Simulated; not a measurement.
# The hydrogen on a lattice site H_O in Ga2O3 (R-3c) at charge +1, part 2 of 2

How does the lattice of Ga2O3 (R-3c) respond to H_O at charge +1, and which states lie at the filling edge? The model is a cell of 80 host atoms with 1 O taken out and 1 H put in.

Plane-wave PAW DFT, PBEsol; relaxation and single points of a defect supercell at fixed charge in a uniform background.

So far: The structure; Relaxation, PBEsol.

## (3) Levels and charges at this geometry

Level of this step: plane-wave PAW DFT, PBEsol; single point of a charged defect supercell on the structure relaxed with PBEsol; PAW set soft_1.

The relaxed structure is kept and the sampling changed to a 2×2×2 shifted mesh. This run also reports how far each state near the gap is spread.

The sampling is now a 2×2×2 shifted mesh.

File qp1.point/input.yaml:

```yaml
crystal:
  checkpoint: "../qp1.relax.run"
  host: checkpoint
total_charge: 1
basis:
  ecutwfc: 420
  xc_grid: 2
hamiltonian:
  xc: pbesol
  pseudopotentials: { kind: paw, paw: { folder: soft_1 }, xc_functional: pbe }
kpoints:
  mp_grid: { grid: [2, 2, 2], shift: [0.5, 0.5, 0.5] }
scf:
  occupations: { method: fermi_dirac, width: 0.01 }
  max_iter: 100
output:
  forces: true
  eigenvalues: true
  charged_corrections:
    epsilon: [4.48, 4.48, 4.34]
    static_epsilon: [13.08, 13.08, 18.82]
    defect_position: [0.625, 0.276392, 0.473608]
  eigenstates: { localisation: true }
  populations: true
  band_densities: [{ bands: [v1, v1] }, { bands: [c1, c1] }]
  write_density: true
  write_potential: true
  volumetric_format: npy
checkpoint:
  read: "../qp1.relax.run"
  write: "../qp1.point.run"
  compress: false
  write_wavefunctions: false
  write_every: 100000
```

Started as:

```sh
dft run input.yaml --threads 4 --pin off --max-ram 15073MiB --backend cpu --events-out ev --progress --plain --runs-dir out
```

Numbers of over 12 decimals in the logs are rounded to 6 here.

What it wrote:

```text
[...]
crystal.checkpoint: the structure is that of <dir>, a `relax` run, at its step 5: its result, under pbesol at a charge of 1 e; 80 atoms read, 0 with a starting moment; crystal.structure_sha256 for this input is
[...]
Crystal: 80 atoms, lattice volume = 776.784 Å³
Basis set: ecut = 420 eV, 15215 PW (Γ), exchange–correlation on 144×144×144 points (8 copies of the dense FFT grid, shifted against one another)
Bands: 429, of which v1, the nominal top of the filled ones, is band 349 counted from 1 (348 counted from 0)
Symmetry: 1 space group operations
[...]
k-points: 4 of 8 (time reversal used)
[...]
Stability of the state it starts from, as read at its close in the unpolarized treatment: not read negative (Ritz values of 1 − χ₀K, real part plus size of imaginary part, from 0.98 to 1.3, by its mixing steps under no symmetry)
[...]
iter 1 solved again at ethr=1.10e-6 eV; its pass at ethr=3.10e-3 eV (dr2=7.64e-3 eV) is discarded
[...]
SCF iter   7: F=-146199.032894 eV  HF=-146199.032894 eV  |F-HF|=7.80e-9  |Δ(HF+E_count)|=   6.37e-8  Δρ=2.04e-6  dr2=3.34e-8  ethr=1.43e-11  ⟨swp⟩=9.2  Hψ=12584  notcnv=0
SCF 1 converged in 7 iterations: F = -146199.032894 eV  dr2 = 3.34e-8
[...]
SCF converged after 7 iterations
Free energy (F): -146199.032894 eV
[...]
Internal energy: -146199.032894 eV  (E = F + TS)
E sigma→0 (E₀):  -146199.032894 eV
Fermi energy:    10.471342 eV
[...]
--- Forces (eV/Å), atoms counted from 1 ---
  atom   1  Ga     0.03942159     0.00765688     0.05319061
  atom   2  Ga    -0.00793486     0.00754203    -0.00107927
  [... 12 atoms left out ...]
  atom  15  O     -0.01061601     0.02010160     0.00254096
  [... 3 atoms left out ...]
  atom  19  O      0.00837313    -0.00130580    -0.00488761
  [... 22 atoms left out ...]
  atom  42  Ga    -0.02910749    -0.04913217    -0.05017393
  [... 3 atoms left out ...]
  atom  46  O      0.02581592    -0.00246469    -0.00590773
  [... 1 atom left out ...]
  atom  48  H     -0.00741533     0.02463691     0.00635698
  [... 4 atoms left out ...]
  atom  53  Ga    -0.00729222     0.00651476     0.02848728
  atom  54  Ga    -0.00168950     0.00037992    -0.02396774
  atom  55  O     -0.00867786     0.01847668     0.00158929
  [... 24 atoms left out ...]
  atom  80  O      0.00896762    -0.01514285     0.00561603
  max |Σ_I F_I| component: 3.05e-5 eV/Å
[...]
F Makov-Payne    = n/a  (the rows are of the electrons' constant alone; dft place-levels tells what screens the charge)
[...]
--- Band table (eV) ---
[...]
[... further k-points left out ...]
--- Löwdin populations: 80 sites ---
  site symbol       q [e]
     0     Ga     12.0504
     1     Ga     11.9683
  [... 12 atoms left out ...]
    14      O      6.6313
  [... 3 atoms left out ...]
    18      O      6.6313
  [... 22 atoms left out ...]
    41     Ga     12.0493
  [... 3 atoms left out ...]
    45      O      6.6394
  [... 1 atom left out ...]
    47      H      1.1419
  [... 4 atoms left out ...]
    52     Ga     11.9834
    53     Ga     11.9834
    54      O      6.6312
  [... 24 atoms left out ...]
    79      O      6.6312
  spilling = 0.002425 (of n_electrons = 698.000000)
--- Band densities, each state counted as filled ---
  window                                       electrons  max residual (eV)  cut levels
  bands: [v1, v1]                               2.000000             1.2e-9           0
  bands: [c1, c1]                               2.000000             1.6e-4           0
```

Run time: 2.5 min. Hardware: 4 threads of Arm Neoverse V1, shared host; peak memory 5.7 GiB.

Reading the cycles: dr2 is the Hartree energy of the density residual (eV), the measure of convergence; HF is the Harris–Foulkes estimate of the energy, which meets the free energy F at convergence.

Under PBEsol at a 2×2×2 shifted mesh the largest force component on this structure is 0.05 eV/Å.

From eigenstates.tsv, first k-point; energies on the run's zero. The participation number counts the atoms that a state is spread over, of 80; bands count from 0.

```
spin  band  energy (eV)  occupation  participation  largest share on  share
both   343        8.643        2.00           35.8                O8   0.06
both   344        8.646        2.00           44.7               O17   0.04
both   345        8.669        2.00           35.7                O6   0.08
both   346        8.677        2.00           39.7               O29   0.05
both   347        8.692        2.00           33.2               O10   0.07
both   348        8.748        2.00           36.4               H48   0.08
both   349       12.130        0.00           78.3               H48   0.02
both   350       13.439        0.00           16.7               H48   0.13
both   351       13.914        0.00           56.9               H48   0.06
both   352       14.178        0.00           22.0               H48   0.11
both   353       14.738        0.00           32.8              Ga53   0.09
```

Under PBEsol at the first k-point of a 2×2×2 shifted mesh, the highest filled state is spread over 36 of 80 atoms, and the lowest empty one, 3.38 eV above it, is spread over 78 of 80 atoms.

Valence electrons by atom (Löwdin), nearest atoms first, with the excess over far atoms of the same element, which can also hold differences between inequivalent host sites (the log counts sites from 0):

```
atom  distance from the centre (Å)  electrons  excess
 H48                          0.25      1.142       -
 Ga1                          1.98     12.050   0.081
Ga42                          1.99     12.049   0.080
Ga53                          2.21     11.983   0.014
Ga54                          2.21     11.983   0.014
 O19                          2.55      6.631  -0.007
 O80                          2.56      6.631  -0.007
 O15                          2.68      6.631  -0.007
```

Smooth density of the highest filled band in the ac plane at fractional y = 0.276, through the centre, with atoms of Ga and O and H within 0.45 Å of it.

Ten steps, logarithmic in the rise over the least value, from '_' (0.00 Å⁻³) to '@' (0.17 Å⁻³), each cell a mean:
```
____::****--..______::--::..____..--####--..______..::::..__
____..==++--..________......______::**##++::______..::..____
______..::::..______________________::====--..______________
______________________________________........__....________
____..________________________......________________________
____....__________________________..________________________
______....________________________....______________________
____________________________________________________________
__________________....__________________________..__________
________________..::--::____..::::--::..______..::--::______
____::::..______..::++++--__..--==++++==::____..--++==--..__
____::==--..____....==**++::..--++##%%##++--__..--++++==::__
____..====..______..::--==::__::++##@@@@%%++--__::==--::..__
______::==::________........____--++%%@@%%##++::__..::..____
________....______________________::==**##**++--....________
____________________..________....__..::======::::--..______
__......______________________..::::..____......__::..______
____..::..______________________......______________________
______....______________________....________________..______
__________________________________..________________________
______________________________________________....__________
________________......__________......______..::----..______
__..::::..______..::--..______..--==++--______::++**++::____
____--++==::______..----..______::++##**--..____::++++--..__
```
Columns run along a (10.7 Å), rows up along c (10.7 Å). Atoms in or near the plane, at fractional coordinates: Ga at (0.32, 0.32), O at (0.38, 0.02), O at (0.13, 0.47), Ga at (0.32, 0.82), O at (0.38, 0.53), O at (0.13, 0.97), Ga at (0.83, 0.32), O at (0.88, 0.03), H at (0.63, 0.45), Ga at (0.82, 0.82), O at (0.87, 0.53), O at (0.63, 0.97).

Smooth density of the lowest empty band in the ac plane at fractional y = 0.276, through the centre, with atoms of Ga and O and H within 0.45 Å of it.

Ten even steps from '0' (-0.04 × 1e-2 Å⁻³) to '9' (3.50 × 1e-2 Å⁻³), each cell a mean:
```
001792000001000002662000012100
000142001100000000133001100000
000000001111000000000001110000
000000001101100000000001001100
000000001111100000000000101110
000000000111100000000000011110
000000000000000000000000000000
000011000000000000000000000000
000111100000001001111000000000
000011100000011111111100000000
001001100142013321011100010000
003630000178213432112210032001
001782001013201343333442013100
000142001100000222234687410000
000000001111000011002599742000
000000001101100000000268623200
000000001101100000000125643210
000000000111100000000001232110
000000000000000000000000011000
000000000000000000000000000000
000111000000000000000000000000
000011100000000000000000000000
000000000010000000000000010000
002420000021000003410000022000
```
Columns run along a (10.7 Å), rows up along c (10.7 Å). Atoms in or near the plane, at fractional coordinates: Ga at (0.32, 0.32), O at (0.38, 0.02), O at (0.13, 0.47), Ga at (0.32, 0.82), O at (0.38, 0.53), O at (0.13, 0.97), Ga at (0.83, 0.32), O at (0.88, 0.03), H at (0.63, 0.45), Ga at (0.82, 0.82), O at (0.87, 0.53), O at (0.63, 0.97).

Electrostatic potential energy in the ac plane at fractional y = 0.276, through the centre, with atoms of Ga and O and H within 0.45 Å of it. With pseudopotentials it is smooth inside the atoms' cores, unlike the true potential.

Ten even steps from '_' (-23 eV) to '@' (16 eV), each cell a mean:
```
%%%%::____..##%%%%%%==..--##%%%%##::____..##%%%%##==::==%%%%
%%%%%%--____++********####%%%%%%%%##--____++********##%%%%%%
@@@@@@@@##**##**##@@%%**##%%@@@@@@@@@@##**##**##@@%%**##%%@@
@@@@@@@@@@@@@@####@@@@@@**##@@@@@@@@@@@@@@%%####@@@@@@**##@@
%%%%@@@@@@@@@@%%**##@@@@##**%%%%%%@@@@@@@@@@%%####@@@@##**%%
%%%%%%%%@@@@@@@@%%##********%%%%%%##%%@@@@@@@@%%##********%%
%%%%######%%@@@@@@@@%%######%%%%%%##**##%%@@@@@@@@%%######%%
%%%%**++**##%%@@@@@@@@@@@@@@@@@@%%##******%%@@@@@@@@@@@@@@@@
@@%%##**++++##%%@@@@@@@@@@@@@@@@@@%%**++++##%%@@@@@@@@@@@@@@
@@@@%%##**++**%%%%%%@@@@@@@@@@@@@@%%%%##**##%%%%%%@@@@@@@@@@
%%%%++**######%%%%++--**%%%%%%@@@@@@%%%%%%%%%%%%==--**%%%%%%
%%**____..##%%%%%%++____++%%%%%%%%%%##%%%%%%%%%%==__..**%%%%
%%%%::____..##%%%%%%++::--##%%%%%%%%--::##%%%%%%##==..==%%%%
%%%%%%--____++******####%%%%%%%%%%%%##==**%%##******##%%%%%%
@@@@@@@@######**##@@%%**##%%@@@@@@@@@@%%%%%%****%%%%**##%%@@
@@@@@@@@@@@@%%####@@@@%%**%%@@@@@@@@@@@@@@%%##**@@@@@@**##@@
%%%%@@@@@@@@@@%%**##@@@@##**%%%%%%@@@@@@@@@@%%##**@@@@##**%%
%%%%%%%%@@@@@@@@%%##********%%%%%%%%%%@@@@@@@@%%##********%%
%%%%######%%@@@@@@@@%%######%%%%%%######%%@@@@@@@@%%######%%
%%%%**++**##%%@@@@@@@@@@@@@@@@%%%%**++****%%@@@@@@@@@@@@@@@@
@@%%##**++++##%%@@@@@@@@@@@@@@@@%%##**++++##%%@@@@@@@@@@@@@@
@@@@%%##**++**%%%%@@@@@@@@@@@@@@@@%%##**++**%%%%%%@@@@@@@@@@
@@%%****######%%%%++==**%%%%%%%%%%****######%%%%==--**%%%%%%
%%**____..##%%%%%%++__..++%%%%%%**____..##%%%%%%==__..++%%%%
```
Columns run along a (10.7 Å; values clipped at the 3rd and 97th percentile), rows up along c (10.7 Å). Atoms in or near the plane, at fractional coordinates: Ga at (0.32, 0.32), O at (0.38, 0.02), O at (0.13, 0.47), Ga at (0.32, 0.82), O at (0.38, 0.53), O at (0.13, 0.97), Ga at (0.83, 0.32), O at (0.88, 0.03), H at (0.63, 0.45), Ga at (0.82, 0.82), O at (0.87, 0.53), O at (0.63, 0.97).

## (4) Results

```json
{"charge": "+1", "total moment": "none, the run has no spin polarisation", "energy gained in the first finished relaxation of this state as set up": "2.35 eV, from the randomly displaced start", "largest displacement from the ideal sites": "0.25 Å", "neighbours of H48": "Ga 1.87, Ga 1.87, Ga 2.40, Ga 2.40, O 2.69, O 2.70, O 2.74, O 2.74 Å", "move of H48 off its site": "0.25 Å", "highest filled state at the first k-point": "spread over 36 of 80 atoms", "lowest empty state at the first k-point": "3.38 eV above it, spread over 78 of 80 atoms"}
```

**Reading.** At charge +1 the cell relaxes by 2.35 eV from its start (a figure that depends in part on that start) in its first finished relaxation; after the last one (PBEsol) atoms stand up to 0.25 Å from the ideal sites; at the first k-point the highest filled state is spread over 36 of 80 atoms and the lowest empty one lies 3.38 eV above it. The energy fell by 2.349 eV from the randomly displaced start; against the sites as typed, H48 ends farthest off, by 0.25 Å, once the mean shift is taken out. Limits: PBEsol makes the gap too small and tends to spread out bound carriers.

[Logs are printed without paths, hosts, clocks, repeated set-up lines and the standing remarks that a program may print on its own settings, such as how far it seeks lower states.]

[Hosts, paths, dates, database ids (printed as entryN), source tags and the programs' standing remarks are cut or masked in the printed files.]

[A defect's name tells the site on which it was built; relaxed atoms can leave that site.]

[For some hosts the program warned that the k-mesh of the response run may be too coarse for force constants and the static dielectric constant; such warnings are not shown here.]
